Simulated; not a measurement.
# Computing U for Eu and Ni in EuNi2As2

Wanted: U for Eu and Ni in EuNi2As2 without fitting to experiment.

Program: an electronic-structure code. Level of theory: functionals named at each step; plane waves, collinear spin, no spin–orbit coupling. Results are calculated unless marked as measured.

## (1) The structure

The structure is tetragonal, space group I4/mmm (No. 139). Conventional cell: a = 4.087 Å, b = 4.087 Å, c = 10.127 Å, α = 90.00°, β = 90.00°, γ = 90.00°. Eu has 10 As at 3.20 to 3.69 Å and 8 Ni at 3.25 Å nearest. Nearest to Ni lie 4 As at 2.35 Å and 4 Ni at 2.89 Å and 4 Eu at 3.25 Å. Nearest to As lie 4 Ni at 2.35 Å and 5 As at 2.74 to 3.71 Å and 5 Eu at 3.20 to 3.69 Å. Farther neighbours are not listed.

The cell comes from a database of computed structures, and need not be the one that the compound takes in experiment.

## (2) The magnetic state

The response depends on the magnetic state, so a state is chosen first, with a typed U.

One start converged, under PBE with U = 6.12 eV on Eu f.

Input file input.yaml:

```yaml
crystal:
  lattice:
    - [-2.04371919, 2.04371919, 5.063389507]
    - [2.04371919, -2.04371919, 5.063389507]
    - [2.04371919, 2.04371919, -5.063389507]
  atoms:
    - { symbol: Eu, position: [0.0, 0.0, 0.0], spin: 7.0 }
    - { symbol: Ni, position: [0.75, 0.25, 0.5], spin: 1.0 }
    - { symbol: Ni, position: [0.25, 0.75, 0.5], spin: 1.0 }
    - { symbol: As, position: [0.63540339, 0.63540339, 0.0] }
    - { symbol: As, position: [0.36459661, 0.36459661, 0.0] }
magnetization:
  spin_polarized: true
kpoints:
  mp_grid: { grid: [13, 13, 13] }
hamiltonian:
  xc: pbe
  hubbard: { sites: [{ species: Eu, l: f, u_eff: 6.12 }] }
scf:
  occupations: { method: fermi_dirac, width: 0.1 }
output:
  eigenvalues: true
```

Launch:

```bash
dft run input.yaml --threads 2 --pin off --max-ram 5120MiB --backend cpu --events-out ev --progress --plain --runs-dir out
```

Numbers of over 12 decimals in the logs are rounded to 6 here.

The log of the run:

```text
basis.fft_grid_basis auto: the FFT boxes are laid along the combinations [[1, 0, 1], [0, 1, 1], [0, 0, 1]] of the cell's own vectors, 4.087, 4.087 and 5.830 Å long. The dense box has 30×30×40 points. Along the cell's own vectors, as sized, it would have 40×40×40, 1.78 times as many. Of the 16 symmetry operations that the crystal satisfies within crystal.symmetry.tolerance (time reversal apart; of a slab, those that k [...]
Eu: projections on atomic orbitals take those of the free atom [Kr 4d10] 4f7 5s2 5p6 5d0 6s2, of charge +0.00 (hamiltonian.pseudopotentials.projection_atoms); the dataset's partial waves leave at most 1.0e-3 of an orbital's norm unspanned inside its sphere
Ni: projections on atomic orbitals take those of the free atom [Ne] 3s2 3p6 3d8 4s2, of charge +0.00 (hamiltonian.pseudopotentials.projection_atoms); the dataset's partial waves leave at most 1.6e-6 of an orbital's norm unspanned inside its sphere
As: projections on atomic orbitals take those of the free atom [Ar] 3d10 4s2 4p3, of charge +0.00 (hamiltonian.pseudopotentials.projection_atoms); the dataset's partial waves leave at most 1.7e-6 of an orbital's norm unspanned inside its sphere
Engine: dft, aarch64-unknown-linux-gnu
Pseudopotentials: kind: paw
Pseudopotential: Eu, paw, valence charge 17, recommended cutoff 420 eV (normal), Eu.paw
Pseudopotential: Ni, paw, valence charge 18, recommended cutoff 420 eV (normal), Ni.paw
Pseudopotential: As, paw, valence charge 15, recommended cutoff 420 eV (normal), As.paw
Functional definition: PBE
  parameter kappa = 0.804
  parameter beta = 0.066725
[...]
Magnetization: 7.0435 μB (45.0217 up, 37.9783 down)
Absolute magnetization: 7.1636 μB (∫|ρ↑−ρ↓|, with the PAW one-centre terms)
Spin contamination: 0.1296 ħ² per cell (⟨S²⟩ above its minimum at these occupations)
Per-site moments (μB) at R_I (Å): [(6.891487, 1.319598), (-0.004424, 0.969466), (-0.004424, 0.969466), (-0.015756, 0.969466), (-0.015756, 0.969466)]
Free energy (F): -30161.430785 eV
Harris-Foulkes:  -30161.430785 eV  (|F-HF|=3.25e-8)
Internal energy: -30161.339136 eV  (E = F + TS)
E sigma→0 (E₀):  -30161.384960 eV
Entropy (-TS):   -0.091649 eV (-18.330 meV/atom)
Fermi energy:    15.030038 eV
--- Per-component energies (eV) ---
  E_band       = -962.396703
  E_kinetic    = 1133.506622
  E_local      = -13355.612504  (includes V_loc(G=0)·N_el)
  E_nonlocal   = 418.249214
  E_hartree    = 6139.492901
  E_xc         = -508.236422
  E_vxc        = -584.372879  (∫ρ·V_xc dr)
  E_hubbard    = 0.223045  (on-site DFT+U / exact-exchange correction)
  E_vhub       = -20.847048  (the Hubbard potential's part of the band-sum identity)
  E_paw        = -13331.367735  (= ΣΔE_a)
  E_vpaw       = -832.286326  (= ΣTr[D̂ρ^β])
  E_aug_tail   = 0.000960  (compensation charges beyond the density's cutoff)
  E_ewald      = -10657.595217
  E_smearing   = -0.091649  (= −TS)
  E_closure    = -0.000000  (closes the sum)
  Σ components = -30161.430785   (vs F -30161.430785, Δ=0.00e0)
--- Band table (eV; the first three rows and the last of 392) ---
  k-point 0 ↑: bands = [... 38 lower, 13.4182, 13.6162, 13.6565, 13.6565, 13.7136, 14.1762, 15.0029, 16.2183, ... 10 higher]
  k-point 1 ↑: bands = [... 38 lower, 13.5017, 13.5310, 13.5870, 13.6245, 13.7047, 14.2582, 14.8191, 15.7356, ... 10 higher]
  k-point 2 ↑: bands = [... 38 lower, 13.3974, 13.5255, 13.5398, 13.6097, 13.6296, 14.3493, 14.5523, 15.1387, ... 10 higher]
  k-point 195 ↓: bands = [... 38 lower, 16.0797, 16.9800, 17.0882, 17.4539, 19.2787, 19.4318, 19.8752, 20.2950, ... 10 higher]
Occupation matrices written to <dir>
[key lines of the parts left out:]
SCF converged after 20 iterations (10 of them in the search for the orbital order of the open f shells)
```

It took 3.5 min on 2 threads of Arm Neoverse V1, shared host; peak memory 1.7 GiB; 6.8 min of CPU time.

Spin moment in the sphere by atom:

| atom | spin moment in the sphere (μB) |
| --- | --- |
| Eu1 | 6.89 |
| Ni2 | 0.00 |
| Ni3 | 0.00 |
| As4 | -0.02 |
| As5 | -0.02 |

## (3) PBE

A run without U, to see what the plain functional makes of this start.

Input file input.yaml:

```yaml
crystal:
  lattice:
    - [-2.04371919, 2.04371919, 5.063389507]
    - [2.04371919, -2.04371919, 5.063389507]
    - [2.04371919, 2.04371919, -5.063389507]
  atoms:
    - { symbol: Eu, position: [0.0, 0.0, 0.0], spin: 7.6 }
    - { symbol: Ni, position: [0.75, 0.25, 0.5] }
    - { symbol: Ni, position: [0.25, 0.75, 0.5] }
    - { symbol: As, position: [0.63540339, 0.63540339, 0.0] }
    - { symbol: As, position: [0.36459661, 0.36459661, 0.0] }
magnetization:
  spin_polarized: true
kpoints:
  mp_grid: { grid: [14, 14, 14] }
hamiltonian:
  xc: pbe
scf:
  occupations: { method: fermi_dirac, width: 0.1 }
output:
  eigenvalues: true
```

The log of the run:

```text
Warning: where an SCF of this run starts from atoms to list the orders of its open shells, Eu (site 0, from 0) starts with 6.32 μB on its 4f shell and 0.68 μB on its 5d shell, in the place of the 7.60 μB that the deck gives it: its open shells can hold no more by Hund's first rule. To start from spheres of the given moment, type scf.initial_density.shell_occupations: []
[...]
Crystal: 5 atoms, lattice volume = 84.595 Å³
Basis set: ecut = 420 eV, 1677 PW (Γ), FFT grids on a1+a3, a2+a3, a3
Bands: 55, of which v1, the nominal top of the filled ones, is band 42 counted from 1 (41 counted from 0)
Symmetry: 16 space group operations
[...]
k-points: 244 of 2744
[...]
Starting moments: Σ|m| = 7.6 μB on 1 of 5 sites
[...]
SCF iter  16: F=-30161.947165 eV  HF=-30161.947165 eV  |F-HF|=1.35e-8  |Δ(HF+E_count)|=   5.93e-9  Δρ=2.33e-6 (↑2.33e-6 ↓1.72e-6)  dr2=1.43e-8  dr2_m=5.13e-10  M=6.771 μB ∫|m|=6.904 μB  ethr=1.01e-10  ⟨swp⟩=8.0  Hψ=87792  notcnv=0
SCF 1 converged in 16 iterations: F = -30161.947165 eV  dr2 = 1.43e-8
[...]
SCF converged after 16 iterations
Magnetization: 6.7713 μB (44.8857 up, 38.1143 down)
Absolute magnetization: 6.9062 μB (∫|ρ↑−ρ↓|, with the PAW one-centre terms)
[...]
Per-site moments (μB) at R_I (Å): [(6.654908, 1.319598), (-0.00929473, 0.969466), (-0.00929473, 0.969466), (-0.014689, 0.969466), (-0.014689, 0.969466)]
Free energy (F): -30161.947165 eV
[...]
Internal energy: -30161.798797 eV  (E = F + TS)
E sigma→0 (E₀):  -30161.872981 eV
Entropy (-TS):   -0.148369 eV (-29.674 meV/atom)
Fermi energy:    15.181281 eV
[...]
--- Band table (eV; the first three rows and the last of 488) ---
  k-point 0 ↑: bands = [... 38 lower, 14.5810, 14.7243, 14.7659, 14.7687, 14.7959, 14.7959, 14.8564, 16.3451, ... 9 higher]
  k-point 1 ↑: bands = [... 38 lower, 14.5873, 14.7301, 14.7398, 14.7689, 14.7745, 14.7928, 14.8442, 15.9032, ... 9 higher]
  k-point 2 ↑: bands = [... 38 lower, 14.6091, 14.6905, 14.7416, 14.7760, 14.7861, 14.7862, 14.8217, 15.3658, ... 9 higher]
  k-point 243 ↓: bands = [... 38 lower, 15.8836, 17.1693, 17.1693, 17.2738, 18.6659, 18.9348, 18.9348, 19.2879, ... 9 higher]
```

It took 2.5 min on 2 threads; peak memory 1.5 GiB; 4.8 min of CPU time.

Read from the output:

- magnetization: 6.771 μB
- final state: ferromagnetic
- largest moment: 6.655 μB

## (4) PBE, one cell

The cheapest recipe shifts the site in the one cell.

Edit input.yaml of step 3 so:

```diff
@@ -14,5 +14,9 @@
 kpoints:
-  mp_grid: { grid: [14, 14, 14] }
+  mp_grid: { grid: [10, 10, 10] }
 hamiltonian:
   xc: pbe
+  hubbard:
+    sites:
+      - { species: Eu, l: f, u_eff: linear-response }
+      - { species: Ni, l: d, u_eff: linear-response }
 scf:
```

The log of the run:

```text
[...]
davidson cushion auto → off  (block headroom 9 ≥ Hubbard manifold empty extent 6; pin scf.eigensolver.cushion to override)
LR-U cycle 1: input U_eff = [0.000, 0.000, 0.000] eV
Crystal: 5 atoms, lattice volume = 84.595 Å³
Basis set: ecut = 420 eV, 1677 PW (Γ), FFT grids on a1+a3, a2+a3, a3
Bands: 55, of which v1, the nominal top of the filled ones, is band 42 counted from 1 (41 counted from 0)
Symmetry: 16 space group operations
[...]
k-points: 102 of 1000
[...]
Starting moments: Σ|m| = 7.6 μB on 1 of 5 sites
[...]
SCF iter   9: F=—  HF=-30161.916689 eV  |F-HF|=—  |Δ(HF+E_count)|=   5.55e-2  Δρ=2.29e-3 (↑2.00e-3 ↓2.29e-3)  dr2=7.56e-3  dr2_m=1.52e-3  M=6.790 μB ∫|m|=6.917 μB  β_m=0.30  ethr=1.13e-5  ⟨swp⟩=3.3  Hψ=44387  notcnv=0  defer=4
[...]
eigensolver tolerance schedule: the retry pair's looser diagonalisation over-reported the residual by 0.24 of it (diagonalisation noise at 0.25 of the residual, at the tolerance the schedule requests for it); recorded, not acted on — ethr = c·dr2/N_el stays at c = 1.0e-1
spin-set hold released at iteration 9 (site moments contracting): the magnetisation degrees of freedom join the quasi-Newton model from the next iteration; the mixer history was flushed
SCF iter  10: F=—  HF=-30161.931959 eV  |F-HF|=—  |Δ(HF+E_count)|=   1.53e-2  Δρ=2.83e-3 (↑2.83e-3 ↓1.87e-3)  dr2=4.23e-3  dr2_m=3.27e-3  M=6.761 μB ∫|m|=6.890 μB  β_m=0.41  ethr=9.11e-6  ⟨swp⟩=3.0  Hψ=21381  notcnv=0
[...]
SCF iter  26: F=-30161.947515 eV  HF=-30161.947515 eV  |F-HF|=0.00e0  |Δ(HF+E_count)|=  1.09e-11  Δρ=4.27e-8 (↑4.27e-8 ↓3.66e-8)  dr2=3.12e-12  dr2_m=1.27e-13  M=6.773 μB ∫|m|=6.903 μB  ethr=1.99e-12 (applied; sched 1.00e-12)  ⟨swp⟩=2.0  Hψ=19901  notcnv=0
SCF 1 converged in 26 iterations: F = -30161.947515 eV  dr2 = 3.12e-12
[...]
SCF 2 converged in 13 iterations: F = -30161.863376 eV  dr2 = 4.99e-13
Symmetry: 8 space group operations
k-points: 102 of 1000 (time reversal used)
[...]
SCF 3 converged in 15 iterations: F = -30161.836079 eV  dr2 = 4.84e-12
LR-U cycle 1: largest |computed − input| of the U and V asked for = 8.8685 eV
LR-U result after 1 cycle(s), on one cell, whose images are shifted too, at d_alpha = 0.0125 eV:
  orbit [0]: n₀ = 6.7320, χ₀ = -0.9199 eV⁻¹, χ = -0.1411 eV⁻¹, U = 5.935 eV (written back: yes)
  orbit [1, 2]: n₀ = 8.9154, χ₀ = -0.5171 eV⁻¹, χ = -0.0920 eV⁻¹, U = 8.868 eV (written back: yes)
Signs of the perturbation — each orbit's converged response is one sign's alone; on orbit [0], the minus sign is not solved: the plus sign's trace and free energy read its response alike; on orbit [1, 2], the minus sign is not solved: the plus sign's trace and free energy read its response alike
[...]
SCF 4 converged in 17 iterations: F = -30153.885269 eV  dr2 = 7.34e-8
[...]
SCF converged after 17 iterations
Magnetization: 7.0009 μB (45.0004 up, 37.9996 down)
Absolute magnetization: 7.1302 μB (∫|ρ↑−ρ↓|, with the PAW one-centre terms)
[...]
Per-site moments (μB) at R_I (Å): [(6.873769, 1.319598), (-0.00863216, 0.969466), (-0.00863216, 0.969466), (-0.015029, 0.969466), (-0.015029, 0.969466)]
Free energy (F): -30153.885269 eV
[...]
Internal energy: -30153.826119 eV  (E = F + TS)
E sigma→0 (E₀):  -30153.855694 eV
Entropy (-TS):   -0.059149 eV (-11.830 meV/atom)
Fermi energy:    14.399767 eV
[...]
--- Band table (eV; the first three rows and the last of 204) ---
  k-point 0 ↑: bands = [... 38 lower, 12.7594, 12.9212, 12.9354, 12.9354, 12.9357, 12.9445, 14.8111, 15.7173, ... 9 higher]
  k-point 1 ↑: bands = [... 38 lower, 12.8454, 12.9271, 12.9376, 12.9451, 13.0029, 13.0228, 14.3493, 14.9308, ... 9 higher]
  k-point 2 ↑: bands = [... 38 lower, 12.8672, 12.9042, 12.9506, 12.9943, 13.0522, 13.0945, 13.8300, 14.1155, ... 9 higher]
  k-point 101 ↓: bands = [... 38 lower, 15.6413, 16.6979, 16.6979, 17.1786, 19.3758, 19.5781, 20.3375, 20.3375, ... 9 higher]
Occupation matrices written to <dir>
```

The job ended after 5.2 min (2 threads; peak memory 1.5 GiB).

The response of each shell:

| site | electrons | χ₀ (1/eV) | χ (1/eV) | U (eV) |
| --- | --- | --- | --- | --- |
| Eu1 | 6.732 | -0.9199 | -0.1411 | 5.93 |
| Ni2 and 1 alike | 8.915 | -0.5171 | -0.09197 | 8.87 |

For Eu1 the on-site elements alone give 1/χ₀ − 1/χ = 6.00 eV, the inverses of the full matrices 5.64 eV, and the program reports 5.93 eV, after an interpolation towards a dense mesh that it makes on unshifted meshes and on single cells of several shells. The state, moments and gap printed next belong to the closing SCF at this U.

Read from the output:

| Property | Result |
| --- | --- |
| magnetization | 7.001 μB |
| final state | ferromagnetic |
| largest moment | 6.874 μB |

U on Eu is 5.93 eV. All images of the site are shifted together here, so the value is not converged.

[end of part 1 of 2]

[Logs and program files are shortened in this print: banners, set-up blocks, solver, clock and traceback lines can be left out without a mark of their own.]

[Logs are printed without paths, hosts, clocks, repeated set-up lines and the standing remarks that a program may print on its own settings, such as how far it seeks lower states.]

[Hosts, paths, dates, database ids (printed as entryN), source tags and the programs' standing remarks are cut or masked in the printed files.]

[Where a cell is said to come from a database of computed structures, the database is the Materials Project.]
